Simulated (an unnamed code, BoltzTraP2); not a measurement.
**How the level of theory moves the band edges of CdTe**

Aim: how much do the gap and the masses of CdTe depend on the level of theory, and what does each level cost?

Method: DFT LDA, scalar-relativistic, plane waves, PAW, in the first sound run; inputs show where later runs differ, in the unnamed code.

The database entry behind the starting cell differs from later determinations by our own check (an axis about 1.1 % short against later determinations), so it need not match the best structure at ambient conditions.

## (1) The starting structure

It takes space group F-43m (No. 216, cubic). The conventional cell has a = 6.410 Å, b = 6.410 Å, c = 6.410 Å, α = 90.00°, β = 90.00°, γ = 90.00°. Nearest to Cd lie 4 Te at 2.78 Å. Nearest to Te lie 4 Cd at 2.78 Å. Farther neighbours and most contacts between anions are not listed.

Structure file:

```cif
data_structure
_symmetry_space_group_name_H-M 'P 1'
_symmetry_Int_Tables_number 1
_cell_length_a 4.5326
_cell_length_b 4.5326
_cell_length_c 4.5326
_cell_angle_alpha 60.000
_cell_angle_beta 60.000
_cell_angle_gamma 60.000
_cell_volume 65.84
loop_
_atom_site_label
_atom_site_type_symbol
_atom_site_fract_x
_atom_site_fract_y
_atom_site_fract_z
_atom_site_occupancy
Cd1 Cd 0.00000 0.00000 0.00000 1
Te2 Te 0.75000 0.75000 0.75000 1
```

## (2) The cell as tabulated

The cell keeps its given size, so that the results do not carry the functional's error in volume. Symmetry or small forces leave the ions in place.

input.yaml

```yaml
crystal:
  lattice:
    - [0.0, 3.205, 3.205]
    - [3.205, 0.0, 3.205]
    - [3.205, 3.205, 0.0]
  atoms:
    - { symbol: Cd, position: [0.0, 0.0, 0.0] }
    - { symbol: Te, position: [0.75, 0.75, 0.75] }
kpoints:
  mp_grid: { grid: [8, 8, 8] }
hamiltonian:
  xc: lda
scf:
  occupations: { method: gaussian, width: 0.02 }
output:
  forces: true
  stress: true
  eigenvalues: true
  populations: true
  write_density: true
  write_potential: true
  elf: true
  volumetric_format: npy
```

Command:

```bash
> dft run input.yaml --threads 4 --pin off --max-ram 9216MiB --backend cpu --events-out ev --progress --plain --runs-dir out
```

Numbers of over 12 decimals in the logs are rounded to 6 here.

The log of the run:

```text
Engine: dft, x86_64-unknown-linux-gnu
Pseudopotentials: kind: paw
Pseudopotential: Cd, paw, valence charge 20, recommended cutoff 420 eV (normal), Cd.paw
Pseudopotential: Te, paw, valence charge 16, recommended cutoff 420 eV (normal), Te.paw
Functional definition: SPW92
  exchange = slater_x
  correlation = pw_c
Crystal: 2 atoms, lattice volume = 65.844 Å³
Basis set: ecut = 420 eV, 1243 PW (Γ)
[...]
k-point 1: bands = [... 14 lower, -0.4796, 6.2999, 7.4679, 7.4679, 9.1662, 12.0974, 12.3545, 12.3545]
  k-point 2: bands = [... 14 lower, -0.4793, 4.7339, 7.1543, 7.1543, 9.4829, 12.7061, 12.7061, 12.8883]
  k-point 28: bands = [... 14 lower, 0.1230, 3.1990, 5.1350, 5.2441, 11.8848, 12.1763, 13.0839, 13.7997]
--- Löwdin populations: 2 sites ---
  site symbol       q [e]
     0     Cd     18.8666
     1     Te     16.9036
  spilling = 0.006385 (of n_electrons = 36.000000)
[key lines of the parts left out:]
SCF converged after 6 iterations
Free energy (F): -14945.810887 eV
Fermi energy:    7.923193 eV
P = ⅓ Tr σ = -0.0286 GPa (-0.286 kbar)
```

Wall time 0.98 s (4 threads of Intel Xeon Platinum 8488C (Sapphire Rapids), shared host); peak memory 0.45 GiB.

This step gave:

```
free energy                         : -14945.8109 eV
pressure                            : -0.02861 GPa
energy per atom                     : -7472.9054 eV
volume per atom                     : 32.92 Å³
VBM k                               : 0, 0, 0
CBM k                               : 0, 0, 0
gap on the ground-state mesh        : 0.6112 eV
direct gap on the ground-state mesh : 0.6112 eV
```

At this level the gap is 0.61 eV on the k-mesh of the self-consistent run, which can miss the band edges.

## (3) Curvature at the band edges

Central differences along 13 directions give the curvature at each extremum. Two step lengths are used, which the caption names.

input.yaml, the sections that differ from step 2:

```yaml
scf:
  occupations: { method: gaussian, width: 0.01 }
  n_extra_bands: 8
output:
  eigenvalues: true
  eigenstates:
    kpoints:
      - [0.0, 0.0, 0.0]
      - [0.0, 0.004080733, 0.004080733]
      - [0.004080733, 0.0, 0.004080733]
      - [0.004080733, 0.004080733, 0.0]
      - [0.002885514, 0.002885514, 0.005771028]
      - [-0.002885514, 0.002885514, 0.0]
      - [0.002885514, 0.005771028, 0.002885514]
      - [-0.002885514, 0.0, 0.002885514]
      [... 98 more points cut here ...]
checkpoint:
  read: start.run
  write: ck
  compress: false
  write_wavefunctions: false
  write_every: 100000
# crystal, kpoints, hamiltonian: as in step 2
```

The log of the run:

```text
[...]
Crystal: 2 atoms, lattice volume = 65.844 Å³
Basis set: ecut = 420 eV, 1243 PW (Γ)
Bands: 26, of which v1, the nominal top of the filled ones, is band 18 counted from 1 (17 counted from 0)
Symmetry: 24 space group operations
[...]
k-points: 29 of 512 (time reversal used)
[...]
--- Band table (eV; the first three rows and the last of 29) ---
  k-point 0: bands = [... 14 lower, -0.4786, 7.6172, 7.6172, 7.6172, 8.2284, 12.1318, 12.1318, 12.1318, ... 4 higher]
  k-point 1: bands = [... 14 lower, -0.4798, 6.2999, 7.4679, 7.4679, 9.1662, 12.0974, 12.3545, 12.3545, ... 4 higher]
  k-point 2: bands = [... 14 lower, -0.4795, 4.7339, 7.1543, 7.1543, 9.4829, 12.7061, 12.7061, 12.8883, ... 4 higher]
  k-point 28: bands = [... 14 lower, 0.1228, 3.1990, 5.1350, 5.2441, 11.8848, 12.1763, 13.0839, 13.7997, ... 4 higher]
[key lines of the parts left out:]
SCF converged after 2 iterations
Free energy (F): -14945.810887 eV
Fermi energy:    7.922928 eV
```

It took 2.5 s on 4 threads; peak memory 0.43 GiB.

This step gave:

* gap: 0.6112 eV
* least direct gap at the extrema: 0.6112 eV

Principal masses from central differences at 0.008 and 0.03 1/Å; none where several bands meet, where no mass tensor could be fitted or where the gap at the point is too small for a parabola. Band extrema:

```tsv
band	point	k1	k2	k3	valleys in the zone	degeneracy	E - E_VBM (eV)	direct gap there (eV)	m1 (m_e)	m2 (m_e)	m3 (m_e)	DOS mass of one valley (m_e)	conductivity mass (m_e)	non-parabolicity (1/eV)
conduction	Γ	0	0	0	1	1	0.6112	0.6112	0.0501	0.0501	0.0501	0.0501	0.0501	1.6
valence	Γ	0	0	0	1	3	0	0.6112	-	-	-	-	-	-
```

The refined gap is 0.611 eV, within a few meV of the value on the ground-state mesh. The valence top is threefold here, which spin–orbit coupling would split.

## (4) Self-consistent run, PBE with spin–orbit coupling

This step: DFT PBE, spin-orbit coupling, plane waves, PAW (unnamed code).

input.yaml, the sections that differ from step 3:

```yaml
hamiltonian:
  xc: pbe
  pseudopotentials: { kind: paw_fr }
scf:
  occupations: { method: gaussian, width: 0.01 }
output:
  forces: true
  stress: true
  eigenvalues: true
  populations: true
magnetization:
  noncollinear: true
  spin_orbit: true
# crystal, kpoints: as in step 3
# checkpoint: removed
```

The log of the run:

```text
[...]
non-collinear run that drives no moment, with spin-orbit: no starting moment large enough to seed its density (crystal.atoms[].spin), no starting occupations that ask for one, no magnetisation constraint and no magnetic field, so the semilocal B_xc is pinned to zero
Crystal: 2 atoms, lattice volume = 65.844 Å³
[...]
k-point 2: bands = [... 32 lower, 7.2069, 7.2069, 7.7322, 7.7525, 9.9895, 9.9895, 12.9849, 12.9849, ... 4 higher]
  k-point 28: bands = [... 32 lower, 5.1839, 5.6428, 5.6428, 5.6669, 12.0719, 12.4791, 12.6056, 12.6690, ... 4 higher]
--- Löwdin populations: 2 sites ---
  site symbol       q [e]
     0     Cd     18.8476
     1     Te     16.9289
  spilling = 0.006208 (of n_electrons = 36.000000)
[key lines of the parts left out:]
SCF converged after 7 iterations
Magnetization: |M| = 0.0000 μB,  M = (+0.0000, +0.0000, +0.0000) μB
Free energy (F): -15240.659736 eV
Fermi energy:    8.517030 eV
P = ⅓ Tr σ = 4.2411 GPa (42.411 kbar)
```

The job ended after 3.8 s (4 threads; peak memory 0.71 GiB).

This step gave:

```
free energy                         : -15240.6597 eV
pressure                            : 4.241 GPa
energy per atom                     : -7620.3299 eV
gap on the ground-state mesh        : 0.6024 eV
direct gap on the ground-state mesh : 0.6024 eV
```

Between step 2 and this run (PBE spin-orbit and smearing width 0.01 eV) the value for the gap on the ground-state mesh moves from 0.611 eV to 0.602 eV.

## (5) Effective masses, PBE with spin–orbit coupling

input.yaml, the sections that differ from step 4:

```yaml
scf:
  occupations: { method: gaussian, width: 0.01 }
  n_extra_bands: 16
output:
  eigenvalues: true
  eigenstates:
    kpoints:
      - [0.0, 0.0, 0.0]
      - [0.0, 0.004080733, 0.004080733]
      - [0.004080733, 0.0, 0.004080733]
      - [0.004080733, 0.004080733, 0.0]
      - [0.002885514, 0.002885514, 0.005771028]
      - [-0.002885514, 0.002885514, 0.0]
      - [0.002885514, 0.005771028, 0.002885514]
      - [-0.002885514, 0.0, 0.002885514]
      [... 151 more points cut here ...]
checkpoint:
  read: start.run
  write: ck
  compress: false
  write_wavefunctions: false
  write_every: 100000
# crystal, kpoints, hamiltonian, magnetization: as in step 4
```

The log of the run:

```text
[...]
k-point 0: bands = [... 32 lower, 8.2158, 8.2158, 8.2158, 8.2158, 8.8182, 8.8182, 12.2916, 12.2916, ... 12 higher]
  k-point 1: bands = [... 32 lower, 7.5714, 7.5714, 8.0546, 8.0703, 9.6940, 9.6940, 12.4721, 12.4721, ... 12 higher]
  k-point 2: bands = [... 32 lower, 7.2069, 7.2069, 7.7322, 7.7526, 9.9896, 9.9896, 12.9849, 12.9849, ... 12 higher]
  k-point 28: bands = [... 32 lower, 5.1839, 5.6428, 5.6429, 5.6669, 12.0720, 12.4791, 12.6056, 12.6691, ... 12 higher]
[key lines of the parts left out:]
SCF converged after 3 iterations
Magnetization: |M| = 0.0000 μB,  M = (+0.0000, +0.0000, +0.0000) μB
Free energy (F): -15240.659741 eV
Fermi energy:    8.517060 eV
```

The job ended after 17 s (4 threads; peak memory 0.89 GiB; 68 s of CPU time).

This step gave:

* gap: 0.6024 eV
* valence splittings: 0.8651 eV below the top, at the valence-band maximum
* split-off energy at Γ: 0.8651 eV
* least direct gap at the extrema: 0.6024 eV

Principal masses from central differences at 0.008 and 0.03 1/Å; none where several bands meet, where no mass tensor could be fitted or where the gap at the point is too small for a parabola. Band extrema:

```tsv
band	point	k1	k2	k3	valleys in the zone	degeneracy	E - E_VBM (eV)	direct gap there (eV)	m1 (m_e)	m2 (m_e)	m3 (m_e)	DOS mass of one valley (m_e)	conductivity mass (m_e)	non-parabolicity (1/eV)
conduction	Γ	0	0	0	1	2	0.6024	0.6024	0.0594	0.0594	0.0594	0.0594	0.0594	1.5
conduction	L	0	0	-0.5	4	2	1.581	2.43	0.159	0.159	2.49	0.398	0.231	-
valence	Γ	0	0	0	1	4	0	0.6024	-	-	-	-	-	-
```

The gap goes from 0.61 eV at the first level to 0.60 eV.

## (6) Ground state, BLYP

This step: DFT BLYP, scalar-relativistic, plane waves, PAW (unnamed code).

input.yaml, the sections that differ from step 5:

```yaml
hamiltonian:
  xc: blyp
scf:
  occupations: { method: gaussian, width: 0.01 }
output:
  forces: true
  stress: true
  eigenvalues: true
  populations: true
# crystal, kpoints: as in step 5
# magnetization: removed
# checkpoint: removed
```

The log of the run:

```text
[...]
Crystal: 2 atoms, lattice volume = 65.844 Å³
Basis set: ecut = 420 eV, 1243 PW (Γ), exchange–correlation on 64×64×64 points (8 copies of the dense FFT grid, shifted against one another)
Bands: 22, of which v1, the nominal top of the filled ones, is band 18 counted from 1 (17 counted from 0)
Symmetry: 24 space group operations
[...]
k-points: 29 of 512 (time reversal used)
[...]
k-point 1: bands = [... 14 lower, 0.1562, 7.0680, 8.1814, 8.1814, 9.9935, 12.9762, 13.1769, 13.1769]
  k-point 2: bands = [... 14 lower, 0.1566, 5.5152, 7.8756, 7.8756, 10.3252, 13.5267, 13.5267, 13.8069]
  k-point 28: bands = [... 14 lower, 0.7664, 3.9808, 5.9186, 6.0354, 12.6177, 13.1157, 13.9659, 14.7753]
--- Löwdin populations: 2 sites ---
  site symbol       q [e]
     0     Cd     18.8572
     1     Te     16.9268
  spilling = 0.006000 (of n_electrons = 36.000000)
[key lines of the parts left out:]
SCF converged after 6 iterations
Free energy (F): -15268.159965 eV
Fermi energy:    8.717146 eV
P = ⅓ Tr σ = 6.9168 GPa (69.168 kbar)
```

Wall time 1 s (4 threads); peak memory 0.46 GiB.

Numbers from this step:

* free energy: -15268.1600 eV
* pressure: 6.917 GPa
* energy per atom: -7634.0800 eV
* gap on the ground-state mesh: 0.7819 eV
* direct gap on the ground-state mesh: 0.7819 eV

Between step 2 and this run (BLYP and smearing width 0.01 eV) the value for the gap on the ground-state mesh moves from 0.611 eV to 0.782 eV.

## (7) Curvature at the band edges, BLYP

Against step 3, at the same geometry, the functional changes.

input.yaml, the sections that differ from step 6:

```yaml
scf:
  occupations: { method: gaussian, width: 0.01 }
  n_extra_bands: 8
output:
  eigenvalues: true
  eigenstates:
    kpoints:
      - [0.0, 0.0, 0.0]
      - [0.0, 0.004080733, 0.004080733]
      - [0.004080733, 0.0, 0.004080733]
      - [0.004080733, 0.004080733, 0.0]
      - [0.002885514, 0.002885514, 0.005771028]
      - [-0.002885514, 0.002885514, 0.0]
      - [0.002885514, 0.005771028, 0.002885514]
      - [-0.002885514, 0.0, 0.002885514]
      [... 98 more points cut here ...]
checkpoint:
  read: start.run
  write: ck
  compress: false
  write_wavefunctions: false
  write_every: 100000
# crystal, kpoints, hamiltonian: as in step 6
```

Total energies of two functionals don't compare.

The log of the run:

```text
[...]
Crystal: 2 atoms, lattice volume = 65.844 Å³
Basis set: ecut = 420 eV, 1243 PW (Γ), exchange–correlation on 64×64×64 points (8 copies of the dense FFT grid, shifted against one another)
Bands: 26, of which v1, the nominal top of the filled ones, is band 18 counted from 1 (17 counted from 0)
Symmetry: 24 space group operations
[...]
k-points: 29 of 512 (time reversal used)
[...]
--- Band table (eV; the first three rows and the last of 29) ---
  k-point 0: bands = [... 14 lower, 0.1571, 8.3261, 8.3261, 8.3261, 9.1080, 12.9595, 12.9595, 12.9595, ... 4 higher]
  k-point 1: bands = [... 14 lower, 0.1561, 7.0680, 8.1814, 8.1814, 9.9935, 12.9762, 13.1769, 13.1769, ... 4 higher]
  k-point 2: bands = [... 14 lower, 0.1565, 5.5152, 7.8755, 7.8755, 10.3252, 13.5267, 13.5267, 13.8068, ... 4 higher]
  k-point 28: bands = [... 14 lower, 0.7662, 3.9808, 5.9186, 6.0354, 12.6177, 13.1157, 13.9659, 14.7753, ... 4 higher]
[key lines of the parts left out:]
SCF converged after 2 iterations
Free energy (F): -15268.159965 eV
Fermi energy:    8.717125 eV
```

Wall time 2.5 s (4 threads); peak memory 0.45 GiB; 9.2 s of CPU time.

Numbers from this step:

```
gap                             : 0.7819 eV
least direct gap at the extrema : 0.7819 eV
```

Principal masses from central differences at 0.008 and 0.03 1/Å; none where several bands meet, where no mass tensor could be fitted or where the gap at the point is too small for a parabola. Band extrema:

```tsv
band	point	k1	k2	k3	valleys in the zone	degeneracy	E - E_VBM (eV)	direct gap there (eV)	m1 (m_e)	m2 (m_e)	m3 (m_e)	DOS mass of one valley (m_e)	conductivity mass (m_e)	non-parabolicity (1/eV)
conduction	Γ	0	0	0	1	1	0.7819	0.7819	0.0638	0.0638	0.0638	0.0638	0.0638	1.3
valence	Γ	0	0	0	1	3	0	0.7819	-	-	-	-	-	-
```

The gap goes from 0.61 eV at the first level to 0.78 eV.

## (8) Self-consistent run, r2SCAN

The same cell under r2SCAN, with the cutoff that its files recommend.

This step: DFT r2SCAN, scalar-relativistic, plane waves, PAW (unnamed code).

input.yaml, the sections that differ from step 7:

```yaml
hamiltonian:
  xc: r2scan
scf:
  occupations: { method: gaussian, width: 0.01 }
output:
  forces: true
  stress: true
  eigenvalues: true
  populations: true
# crystal, kpoints: as in step 7
# checkpoint: removed
```

The log of the run:

```text
[...]
Crystal: 2 atoms, lattice volume = 65.844 Å³
Basis set: ecut = 500 eV, 1687 PW (Γ), exchange–correlation on 144×144×144 points (64 copies of the dense FFT grid, shifted against one another)
Bands: 22, of which v1, the nominal top of the filled ones, is band 18 counted from 1 (17 counted from 0)
Symmetry: 24 space group operations
[...]
k-point 1: bands = [... 14 lower, -0.7129, 6.5145, 7.5416, 7.5416, 9.8697, 12.6959, 12.9448, 12.9448]
  k-point 2: bands = [... 14 lower, -0.7123, 4.8900, 7.2270, 7.2270, 10.1823, 13.2919, 13.2919, 13.5460]
  k-point 28: bands = [... 14 lower, -0.0455, 3.3178, 5.1740, 5.3081, 12.4814, 12.6327, 13.8329, 14.3979]
--- Löwdin populations: 2 sites ---
  site symbol       q [e]
     0     Cd     18.8093
     1     Te     16.9812
  spilling = 0.005820 (of n_electrons = 36.000000)
[key lines of the parts left out:]
SCF converged after 6 iterations
Free energy (F): -15264.096264 eV
Fermi energy:    8.383401 eV
P = ⅓ Tr σ = 3.2277 GPa (32.277 kbar)
```

The job ended after 1.9 s (4 threads; peak memory 0.65 GiB; 6.5 s of CPU time).

Numbers from this step:

```yaml
free_energy: -15264.0963 eV
pressure: 3.228 GPa
energy_per_atom: -7632.0481 eV
gap_on_the_ground_state_mesh: 1.387 eV
direct_gap_on_the_ground_state_mesh: 1.387 eV
```

Against step 6 (now r2SCAN and cutoff 500 eV), the gap on the ground-state mesh goes from 0.782 to 1.39 eV and the pressure goes from 6.92 GPa to 3.23 GPa.

## (9) Effective masses, r2SCAN

input.yaml, the sections that differ from step 8:

```yaml
scf:
  occupations: { method: gaussian, width: 0.01 }
  n_extra_bands: 8
output:
  eigenvalues: true
  eigenstates:
    kpoints:
      - [0.0, 0.0, 0.0]
      - [0.0, 0.004080733, 0.004080733]
      - [0.004080733, 0.0, 0.004080733]
      - [0.004080733, 0.004080733, 0.0]
      - [0.002885514, 0.002885514, 0.005771028]
      - [-0.002885514, 0.002885514, 0.0]
      - [0.002885514, 0.005771028, 0.002885514]
      - [-0.002885514, 0.0, 0.002885514]
      [... 151 more points cut here ...]
checkpoint:
  read: start.run
  write: ck
  compress: false
  write_wavefunctions: false
  write_every: 100000
# crystal, kpoints, hamiltonian: as in step 8
```

The log of the run:

```text
[...]
Crystal: 2 atoms, lattice volume = 65.844 Å³
Basis set: ecut = 500 eV, 1687 PW (Γ), exchange–correlation on 144×144×144 points (64 copies of the dense FFT grid, shifted against one another)
Bands: 26, of which v1, the nominal top of the filled ones, is band 18 counted from 1 (17 counted from 0)
Symmetry: 24 space group operations
[...]
k-points: 29 of 512 (time reversal used)
[...]
--- Band table (eV; the first three rows and the last of 29) ---
  k-point 0: bands = [... 14 lower, -0.7119, 7.6898, 7.6898, 7.6898, 9.0769, 12.7178, 12.7178, 12.7178, ... 4 higher]
  k-point 1: bands = [... 14 lower, -0.7129, 6.5145, 7.5416, 7.5416, 9.8697, 12.6959, 12.9448, 12.9448, ... 4 higher]
  k-point 2: bands = [... 14 lower, -0.7123, 4.8901, 7.2270, 7.2270, 10.1823, 13.2919, 13.2919, 13.5460, ... 4 higher]
  k-point 28: bands = [... 14 lower, -0.0455, 3.3178, 5.1740, 5.3081, 12.4814, 12.6327, 13.8329, 14.3979, ... 4 higher]
[key lines of the parts left out:]
SCF converged after 2 iterations
Free energy (F): -15264.096264 eV
Fermi energy:    8.383405 eV
```

Wall time 6 s (4 threads); peak memory 0.64 GiB; 23 s of CPU time.

Numbers from this step:

```yaml
gap: 1.387 eV
least_direct_gap_at_the_extrema: 1.387 eV
```

Principal masses from central differences at 0.008 and 0.03 1/Å; none where several bands meet, where no mass tensor could be fitted or where the gap at the point is too small for a parabola. Band extrema:

```tsv
band	point	k1	k2	k3	valleys in the zone	degeneracy	E - E_VBM (eV)	direct gap there (eV)	m1 (m_e)	m2 (m_e)	m3 (m_e)	DOS mass of one valley (m_e)	conductivity mass (m_e)	non-parabolicity (1/eV)
conduction	Γ	0	0	0	1	1	1.387	1.387	0.0991	0.0991	0.0991	0.0991	0.0991	0.81
conduction	L	0	0	-0.5	4	1	2.281	3.12	0.164	0.164	2.13	0.385	0.237	-
valence	Γ	0	0	0	1	3	0	1.387	-	-	-	-	-	-
```

The gap goes from 0.61 eV at the first level to 1.39 eV.

(Part 1 of 2 ends here.)

[Launcher and loader lines and one remark on files are left out of these logs.]

[Logs are printed without paths, hosts, clocks, repeated set-up lines and the standing remarks that a program may print on its own settings, such as how far it seeks lower states.]

[Hosts, paths, dates, database ids (printed as entryN), source tags and the programs' standing remarks are cut or masked in the printed files.]
